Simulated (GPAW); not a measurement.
## Ge K-edge XANES of Ca3GeO (Pm-3m)

Aim: the dependence of the Ge K near-edge features of Ca3GeO (Pm-3m) on volume.

Program: GPAW 26.7.0. Level of theory: X-ray absorption from dipole matrix elements to empty bands, plane-wave PAW LDA. Results are calculated unless marked as measured.

Report form: the programs' logs are mostly left out.

## 1. Set-up

It takes space group Pm-3m (No. 221, cubic). Conventional cell: a = 4.728 Å, b = 4.728 Å, c = 4.728 Å, α = 90.00°, β = 90.00°, γ = 90.00°. Nearest to Ge lie 12 Ca at 3.34 Å. Nearest to Ca lie 2 O at 2.36 Å. Nearest to O lie 6 Ca at 2.36 Å. Farther neighbours and most contacts between anions are not listed.

Structure file:

```
Ge Ca O
1.0
     4.72800    0.00000    0.00000
     0.00000    4.72800    0.00000
     0.00000    0.00000    4.72800
Ge Ca O
1 3 1
Direct
  0.00000 0.00000 0.00000
  0.50000 0.00000 0.50000
  0.00000 0.50000 0.50000
  0.50000 0.50000 0.00000
  0.50000 0.50000 0.50000
```

## 2. The field without a hole

A plain self-consistent run shows whether there is a gap, which decides the set-up of the core-hole run.

The input, scf.py:

```python
import numpy as np
from ase import Atoms
from ase.parallel import parprint, paropen
from gpaw import GPAW, PW, FermiDirac, Mixer, MixerDif, setup_paths
from gpaw.test import gen
setup_paths.insert(0, '.')
gen('Ge', name='nch1s', xcname='LDA', corehole=(1, 0, 0), write_xml=True)
from gpaw.mpi import world
world.barrier()

atoms = Atoms('GeCa3O',
    cell=[[4.728, 0, 0],
     [0, 4.728, 0],
     [0, 0, 4.728]],
    scaled_positions=[[0, 0, 0],
     [0.5, 0, 0.5],
     [0, 0.5, 0.5],
     [0.5, 0.5, 0],
     [0.5, 0.5, 0.5]],
    pbc=True)
atoms.calc = calc = GPAW(legacy_gpaw=True, mode=PW(500), xc='LDA', setups={0: 'nch1s'},
    kpts={'size': (5, 5, 5), 'gamma': True}, occupations=FermiDirac(0.05),
    charge=0, mixer=Mixer(0.1, 5, 50), maxiter=150,
    convergence={'density': 0.0001}, txt='scf.txt')
energy = atoms.get_potential_energy() + calc.get_reference_energy()
ef = calc.get_fermi_level()
out = dict(energy=energy, fermi=ef, forces=atoms.get_forces().tolist())
parprint(f'all-electron energy {energy:.4f} eV, Fermi level {ef:.4f} eV')
ev = np.array([[calc.get_eigenvalues(k, s) for k in range(len(calc.get_ibz_k_points()))] for s in range(calc.get_number_of_spins())])
out['homo'], out['lumo'], out['counts'] = ev[ev < ef].max(), ev[ev > ef].min(), sorted(set((ev < ef).sum((0, 2)).tolist()))
out['filled'] = (ev[:, 0] < ef).sum(1).tolist()
import json
with paropen('out.json', 'w') as f:
    json.dump(out, f)
```

Command:

```sh
> OMP_NUM_THREADS=1 mpirun -n 2 gpaw python scf.py
```

Run time: 10 s. Hardware: 2 MPI ranks of Intel Xeon 6975P-C (Granite Rapids), shared host; peak memory 0.2 GiB.

The mesh shows no gap, so the system is treated as a metal and the core electron is put at the Fermi level (neutral cell).

## 3. Supercell without a hole, the energy reference

The photon energy needs a difference of total energies, so the cell and mesh of the coming hole run are first run without a hole.

Changes to scf.py since step 2:

```diff
@@ -10,14 +10,19 @@
 
-atoms = Atoms('GeCa3O',
-    cell=[[4.728, 0, 0],
-     [0, 4.728, 0],
-     [0, 0, 4.728]],
+atoms = Atoms('Ge2Ca6O2',
+    cell=[[4.728, 0, 4.728],
+     [0, 4.728, 4.728],
+     [-4.728, 0, 4.728]],
     scaled_positions=[[0, 0, 0],
      [0.5, 0, 0.5],
+     [0.5, 0, 0],
+     [0, 0, 0.5],
+     [0, 0.5, 0],
+     [0.5, 0.5, 0.5],
      [0, 0.5, 0.5],
      [0.5, 0.5, 0],
-     [0.5, 0.5, 0.5]],
+     [0.25, 0.5, 0.75],
+     [0.75, 0.5, 0.25]],
     pbc=True)
 atoms.calc = calc = GPAW(legacy_gpaw=True, mode=PW(500), xc='LDA', setups={0: 'nch1s'},
-    kpts={'size': (5, 5, 5), 'gamma': True}, occupations=FermiDirac(0.05),
+    kpts={'size': (4, 4, 4), 'gamma': True}, occupations=FermiDirac(0.1),
     charge=0, mixer=Mixer(0.1, 5, 50), maxiter=150,
```

Run time: 35 s. Hardware: 2 MPI ranks; peak memory 0.28 GiB.

Reference energy: -228942.075 eV with the cores included.

## 4. Spectrum with XCH, Ge atom 1

The holes are 6.7 Å apart. In GPAW the data set carries the hole's charge, so charge=0 means a charged cell and charge=-1 a neutral one. The excited electron is kept in the cell, where it fills the lowest empty states and screens the hole. After the field has converged, empty bands are computed with the density fixed and the dipole matrix elements are summed.

The absorber has 12 Ca at 3.34 Å (cuboctahedral, site symmetry m-3m).

The input, xas.py:

```python
import numpy as np
from ase import Atoms
from ase.parallel import parprint, paropen
from gpaw import GPAW, PW, FermiDirac, Mixer, MixerDif, setup_paths
from gpaw.test import gen
setup_paths.insert(0, '.')
gen('Ge', name='fch1s', xcname='LDA', corehole=(1, 0, 1), write_xml=True)
from gpaw.mpi import world
world.barrier()

atoms = Atoms('Ge2Ca6O2',
    cell=[[4.728, 0, 4.728],
     [0, 4.728, 4.728],
     [-4.728, 0, 4.728]],
    scaled_positions=[[0, 0, 0],
     [0.5, 0, 0.5],
     [0.5, 0, 0],
     [0, 0, 0.5],
     [0, 0.5, 0],
     [0.5, 0.5, 0.5],
     [0, 0.5, 0.5],
     [0.5, 0.5, 0],
     [0.25, 0.5, 0.75],
     [0.75, 0.5, 0.25]],
    pbc=True)
atoms.calc = calc = GPAW(legacy_gpaw=True, mode=PW(500), xc='LDA', setups={0: 'fch1s'},
    kpts={'size': (4, 4, 4), 'gamma': True}, occupations=FermiDirac(0.1),
    charge=-1, mixer=Mixer(0.1, 5, 50), maxiter=150,
    convergence={'density': 0.0001}, txt='scf.txt')
energy = atoms.get_potential_energy() + calc.get_reference_energy()
ef = calc.get_fermi_level()
out = dict(energy=energy, fermi=ef, forces=atoms.get_forces().tolist())
parprint(f'all-electron energy {energy:.4f} eV, Fermi level {ef:.4f} eV')
ev = np.array([[calc.get_eigenvalues(k, s) for k in range(len(calc.get_ibz_k_points()))] for s in range(calc.get_number_of_spins())])
out['homo'], out['lumo'], out['counts'] = ev[ev < ef].max(), ev[ev > ef].min(), sorted(set((ev < ef).sum((0, 2)).tolist()))
out['filled'] = (ev[:, 0] < ef).sum(1).tolist()

from ase.units import Ha
from gpaw.xas import dipole_matrix_elements
nb = int(calc.get_number_of_electrons() / 2) + 128
top, nb = nb, nb + 8 + nb // 12
nscf = calc.fixed_density(kpts={'size': (4, 4, 4), 'gamma': True}, nbands=nb,
    convergence={'bands': top, 'eigenstates': 1e-5}, maxiter=60, txt='nscf.txt')
cell = atoms.cell.array
ops = [cell.T @ U.T @ np.linalg.inv(cell.T) for U in nscf.wfs.kd.symmetry.op_scc]
E = np.arange(-6, 34, 0.1)
fwhm = np.interp(E, [4, 25], [1.96, 3.5])
Y, X, zero, highest = 0, 0, 1e9, 1e9
for spin in range(nscf.get_number_of_spins()):
    wfs = nscf.wfs
    A = dipole_matrix_elements(wfs.setups[0])
    eps = np.zeros((wfs.kd.nibzkpts, nb))
    d = np.zeros((3, A.shape[1], wfs.kd.nibzkpts, nb), complex)
    for kpt in wfs.kpt_u:
        if kpt.s == spin and 0 in kpt.P_ani:
            eps[kpt.k] = kpt.eps_n * Ha
            d[:, :, kpt.k] = (kpt.weight * wfs.nspins / 2) ** 0.5 * np.inner(A, kpt.P_ani[0])
    world.sum(eps)
    world.sum(d)
    T = np.einsum('amkn,bmkn->abkn', d, d.conj()).real
    T = sum(np.einsum('ai,ijkn,bj->abkn', R, T, R) for R in ops) / len(ops)
    empty = eps > ef
    zero, highest = min(zero, eps[empty].min()), min(highest, eps[:, top - 1].min())
    lines = [(eps, T, empty)] if spin == 0 else lines + [(eps, T, empty)]
for eps, T, empty in lines:
    f = np.einsum('aakn->akn', T).reshape(3, -1)
    x = eps.ravel() - zero
    w = np.interp(x, E, fwhm) / 2.35482
    g = np.exp(-0.5 * ((E[:, None] - x) / w) ** 2) / (w * (2 * np.pi) ** 0.5)
    Y = Y + (f * empty.ravel()) @ g.T
    X = X + (f * ~empty.ravel()) @ g.T
out.update(E=E.round(2).tolist(), xas=Y.tolist(), xes=X.tolist(), zero=zero, valid=highest - zero, nk=len(eps), nb=nb)
for i in range(0, len(E), 10):
    parprint(f'{E[i]:7.2f}', *(f'{v:10.3e}' for v in Y[:, i]))
import json
with paropen('out.json', 'w') as f:
    json.dump(out, f)
```

Command:

```sh
> OMP_NUM_THREADS=1 mpirun -n 2 gpaw python xas.py
```

It took 3.1 min on 2 MPI ranks; peak memory 0.43 GiB.

The Ge K spectrum, Ge atom 1, excited-electron core hole (neutral cell) (energy from the lowest empty level; intensity scaled to a mean of 1 over the first 20 eV):

```csv
E (eV),intensity
-2.0,0.00
-1.5,0.01
-1.0,0.04
-0.5,0.10
0.0,0.22
0.5,0.38
1.0,0.52
1.5,0.65
2.0,0.83
2.5,1.19
3.0,1.73
3.5,2.28
4.0,2.51
4.5,2.25
5.0,1.77
5.5,1.49
6.0,1.51
6.5,1.65
7.0,1.62
7.5,1.32
8.0,0.91
8.5,0.59
9.0,0.42
9.5,0.38
10.0,0.38
10.5,0.38
11.0,0.36
11.5,0.35
12.0,0.35
12.5,0.38
13.0,0.42
13.5,0.49
14.0,0.55
14.5,0.62
15.0,0.67
15.5,0.74
16.0,0.82
16.5,0.93
17.0,1.05
17.5,1.15
18.0,1.25
18.5,1.33
19.0,1.40
19.5,1.45
20.0,1.44
20.5,1.37
21.0,1.25
21.5,1.10
22.0,0.97
22.5,0.88
23.0,0.82
23.5,0.78
24.0,0.74
24.5,0.70
25.0,0.65
25.5,0.61
26.0,0.56
26.5,0.53
27.0,0.50
```

Main maxima below 26 eV (height): 4.0 eV (2.51), 6.8 eV (1.67) and 19.8 eV (1.45). A K edge sees empty p states on the absorber.

The energy difference (zero at 11116 eV) isn't read as a photon energy: for so heavy an absorber the terms left out (the hole's spin, the functional's error) amount to tens of eV or more.

## 5. Supercell without a hole, the energy reference

The cell changes for the next run, so it gets a reference energy of its own.

The cell differs from the one that the last finished run ended in (a 6.686 → 6.479 Å, b 6.686 → 6.479 Å, c 6.686 → 6.479 Å).

Changes to scf.py since step 3:

```diff
@@ -11,5 +11,5 @@
 atoms = Atoms('Ge2Ca6O2',
-    cell=[[4.728, 0, 4.728],
-     [0, 4.728, 4.728],
-     [-4.728, 0, 4.728]],
+    cell=[[4.58167837, 0, 4.58167837],
+     [0, 4.58167837, 4.58167837],
+     [-4.58167837, 0, 4.58167837]],
     scaled_positions=[[0, 0, 0],
```

Command:

```sh
> OMP_NUM_THREADS=1 mpirun -n 2 gpaw python scf.py
```

Elapsed: 37 s, on 2 MPI ranks; peak memory 0.28 GiB.

Reference energy: -228942.248 eV with the cores included.

## 6. Spectrum with XCH, Ge atom 1

Shorter bonds are expected to push antibonding states and scattering resonances up, and longer ones down; the cell is scaled to test that.

Changed against the first core-hole run: volume scale from 1 to 0.91.

Changes to xas.py since step 4:

```diff
@@ -11,5 +11,5 @@
 atoms = Atoms('Ge2Ca6O2',
-    cell=[[4.728, 0, 4.728],
-     [0, 4.728, 4.728],
-     [-4.728, 0, 4.728]],
+    cell=[[4.58167837, 0, 4.58167837],
+     [0, 4.58167837, 4.58167837],
+     [-4.58167837, 0, 4.58167837]],
     scaled_positions=[[0, 0, 0],
@@ -39,3 +39,3 @@
 from gpaw.xas import dipole_matrix_elements
-nb = int(calc.get_number_of_electrons() / 2) + 128
+nb = int(calc.get_number_of_electrons() / 2) + 117
 top, nb = nb, nb + 8 + nb // 12
```

Command:

```sh
> OMP_NUM_THREADS=1 mpirun -n 2 gpaw python xas.py
```

Run time: 2.2 min. Hardware: 2 MPI ranks; peak memory 0.41 GiB; 4.3 min of CPU time.

```csv
E (eV),first run,this run
-2.0,0.00,0.00
-1.0,0.04,0.03
0.0,0.22,0.19
1.0,0.52,0.45
2.0,0.83,0.63
3.0,1.73,1.19
4.0,2.51,2.34
5.0,1.77,2.39
6.0,1.51,1.48
7.0,1.62,1.62
8.0,0.91,1.69
9.0,0.42,0.94
10.0,0.38,0.49
11.0,0.36,0.45
12.0,0.35,0.41
13.0,0.42,0.37
14.0,0.55,0.41
15.0,0.67,0.53
16.0,0.82,0.66
17.0,1.05,0.81
18.0,1.25,1.03
19.0,1.40,1.25
20.0,1.44,1.43
21.0,1.25,1.56
22.0,0.97,1.49
23.0,0.82,1.22
24.0,0.74,0.97
25.0,0.65,0.87
26.0,0.56,0.80
27.0,0.50,0.71
```

Against the first run the r.m.s. difference is 28 %. A shift of +0.8 eV leaves 14 %. The highest intensity below 24 eV goes from 4.0 eV (2.51) to 4.6 eV (2.60).

The photon energy of the zero moves by -0.11 eV.

## 7. Supercell without a hole, the energy reference

The cell differs from the one that the last finished run ended in (a 6.479 → 6.619 Å, b 6.479 → 6.619 Å, c 6.479 → 6.619 Å).

Changes to scf.py since step 5:

```diff
@@ -11,5 +11,5 @@
 atoms = Atoms('Ge2Ca6O2',
-    cell=[[4.58167837, 0, 4.58167837],
-     [0, 4.58167837, 4.58167837],
-     [-4.58167837, 0, 4.58167837]],
+    cell=[[4.68023916, 0, 4.68023916],
+     [0, 4.68023916, 4.68023916],
+     [-4.68023916, 0, 4.68023916]],
     scaled_positions=[[0, 0, 0],
```

Command:

```sh
> OMP_NUM_THREADS=1 mpirun -n 2 gpaw python scf.py
```

Wall time 30 s (2 MPI ranks); peak memory 0.28 GiB; 60 s of CPU time.

Reference energy: -228942.213 eV with the cores included.

## 8. Spectrum with XCH, Ge atom 1

Changed against the first core-hole run: volume scale from 1 to 0.97.

Changes to xas.py since step 6:

```diff
@@ -11,5 +11,5 @@
 atoms = Atoms('Ge2Ca6O2',
-    cell=[[4.58167837, 0, 4.58167837],
-     [0, 4.58167837, 4.58167837],
-     [-4.58167837, 0, 4.58167837]],
+    cell=[[4.68023916, 0, 4.68023916],
+     [0, 4.68023916, 4.68023916],
+     [-4.68023916, 0, 4.68023916]],
     scaled_positions=[[0, 0, 0],
@@ -39,3 +39,3 @@
 from gpaw.xas import dipole_matrix_elements
-nb = int(calc.get_number_of_electrons() / 2) + 117
+nb = int(calc.get_number_of_electrons() / 2) + 125
 top, nb = nb, nb + 8 + nb // 12
```

Command:

```sh
> OMP_NUM_THREADS=1 mpirun -n 2 gpaw python xas.py
```

It took 2.7 min on 2 MPI ranks; peak memory 0.42 GiB; 5.5 min of CPU time.

```csv
E (eV),first run,this run
-2.0,0.00,0.00
-1.0,0.04,0.03
0.0,0.22,0.21
1.0,0.52,0.49
2.0,0.83,0.75
3.0,1.73,1.55
4.0,2.51,2.52
5.0,1.77,1.96
6.0,1.51,1.45
7.0,1.62,1.71
8.0,0.91,1.18
9.0,0.42,0.52
10.0,0.38,0.40
11.0,0.36,0.39
12.0,0.35,0.36
13.0,0.42,0.39
14.0,0.55,0.50
15.0,0.67,0.63
16.0,0.82,0.77
17.0,1.05,0.97
18.0,1.25,1.19
19.0,1.40,1.37
20.0,1.44,1.48
21.0,1.25,1.40
22.0,0.97,1.13
23.0,0.82,0.90
24.0,0.74,0.80
25.0,0.65,0.73
26.0,0.56,0.63
27.0,0.50,0.55
```

Against the first run the r.m.s. difference is 9 %. The highest intensity below 24 eV goes from 4.0 eV (2.51) to 4.2 eV (2.54).

The photon energy of the zero moves by -0.03 eV.

## 9. Supercell without a hole, the energy reference

The cell differs from the one that the last finished run ended in (a 6.619 → 6.881 Å, b 6.619 → 6.881 Å, c 6.619 → 6.881 Å).

Changes to scf.py since step 7:

```diff
@@ -11,5 +11,5 @@
 atoms = Atoms('Ge2Ca6O2',
-    cell=[[4.68023916, 0, 4.68023916],
-     [0, 4.68023916, 4.68023916],
-     [-4.68023916, 0, 4.68023916]],
+    cell=[[4.86578558, 0, 4.86578558],
+     [0, 4.86578558, 4.86578558],
+     [-4.86578558, 0, 4.86578558]],
     scaled_positions=[[0, 0, 0],
```

Command:

```sh
> OMP_NUM_THREADS=1 mpirun -n 2 gpaw python scf.py
```

Wall time 32 s (2 MPI ranks); peak memory 0.29 GiB; 65 s of CPU time.

Reference energy: -228941.340 eV with the cores included.

## 10. Spectrum with XCH, Ge atom 1

Changed against the first core-hole run: volume scale from 1 to 1.09.

Changes to xas.py since step 8:

```diff
@@ -11,5 +11,5 @@
 atoms = Atoms('Ge2Ca6O2',
-    cell=[[4.68023916, 0, 4.68023916],
-     [0, 4.68023916, 4.68023916],
-     [-4.68023916, 0, 4.68023916]],
+    cell=[[4.86578558, 0, 4.86578558],
+     [0, 4.86578558, 4.86578558],
+     [-4.86578558, 0, 4.86578558]],
     scaled_positions=[[0, 0, 0],
@@ -39,3 +39,3 @@
 from gpaw.xas import dipole_matrix_elements
-nb = int(calc.get_number_of_electrons() / 2) + 125
+nb = int(calc.get_number_of_electrons() / 2) + 140
 top, nb = nb, nb + 8 + nb // 12
```

Command:

```sh
> OMP_NUM_THREADS=1 mpirun -n 2 gpaw python xas.py
```

Elapsed: 3.3 min, on 2 MPI ranks; peak memory 0.28 GiB.

The run stopped without converging, so none of its numbers is a property of the system.

The iterations didn't settle within their limit, so this step gives no result.

## 11. The volumes side by side

```csv
volume,nearest distance (Å),shift of the zero (eV),maximum 1 (eV above own zero),maximum 2 (eV above own zero),maximum 3 (eV above own zero)
0.91,3.240,-0.11,4.6,7.6,21.2
0.97,3.309,-0.03,4.2,7.0,20.2
1,3.343,+0.00,4.0,6.8,19.8
```

The curves, each shifted by its zero's change so that they share one photon-energy axis, counted from the zero at V × 1:

```csv
E (eV),V × 0.91,V × 0.97,V × 1
-2.0,0.00,0.00,0.00
-1.0,0.04,0.04,0.04
0.0,0.22,0.22,0.22
1.0,0.47,0.50,0.52
2.0,0.66,0.77,0.83
3.0,1.30,1.59,1.73
4.0,2.43,2.52,2.51
5.0,2.28,1.93,1.77
6.0,1.44,1.45,1.51
7.0,1.67,1.70,1.62
8.0,1.63,1.16,0.91
9.0,0.86,0.52,0.42
10.0,0.48,0.40,0.38
11.0,0.45,0.39,0.36
12.0,0.40,0.36,0.35
13.0,0.37,0.39,0.42
14.0,0.42,0.51,0.55
15.0,0.55,0.64,0.67
16.0,0.68,0.77,0.82
17.0,0.83,0.98,1.05
18.0,1.06,1.20,1.25
19.0,1.27,1.37,1.40
20.0,1.45,1.48,1.44
21.0,1.57,1.40,1.25
22.0,1.47,1.12,0.97
23.0,1.19,0.90,0.82
24.0,0.96,0.80,0.74
25.0,0.86,0.73,0.65
26.0,0.79,0.63,0.56
```

## 12. What came out

```
absorber and edge             : Ge K, atom 1 of the ground-state input (counted from 1)
surroundings                  : 12 Ca at 3.34 Å (cuboctahedral, site symmetry m-3m)
highest intensity below 24 eV : 4.0 eV above the zero, height 2.51
```

**Reading.** From V × 0.91 to V × 1 the nearest distance grows by 0.103 Å and the zero moves by +0.11 eV. Above their own zero, the maxima move from 4.6 to 4.0 eV, from 7.6 to 6.8 eV and from 21.2 to 19.8 eV. The one highest in energy moves most, in the direction that the rule ΔE·R² ≈ constant for scattering resonances gives. The Ge K edge of atom 1, with 12 Ca at 3.34 Å (cuboctahedral, site symmetry m-3m), has its highest intensity of the first 24 eV at 4.0 eV above the zero, 2.5 times the mean level of the first 20 eV (Gaussian full width 1.96 eV up to 4 eV, rising linearly to 3.5 eV at 25 eV). The script folds with a Gaussian, whereas the core hole's own line is a Lorentzian, so the onset is too steep and the first peak too high. The unit cell's mesh shows no gap over 0.35 eV. That is right for a metallic compound; for a small-gap or correlated insulator it would be the fault of the functional or of the assumed magnetic order, and the hole would be screened too well. The mesh is coarse (0.33 Å⁻¹ between points), so small maxima may be mesh ripples. Lifetime broadening is put in by hand, and intensities beyond about 20 eV depend on it and on the partial waves. The structure is a published determination, not relaxed.

[Logs are printed without paths, hosts, clocks, repeated set-up lines and the standing remarks that a program may print on its own settings, such as how far it seeks lower states.]

[Hosts, paths, dates, database ids (printed as entryN), source tags and the programs' standing remarks are cut or masked in the printed files.]

[Lists of maxima count a maximum above −3 eV only where it reaches 4 % of the highest in the window and stands out from its surroundings by 2 % of it (1.5 % where it reaches 55 %); shoulders and weaker maxima are passed over, and of the rest the first, up to two pre-edge ones and the few strongest are named.]
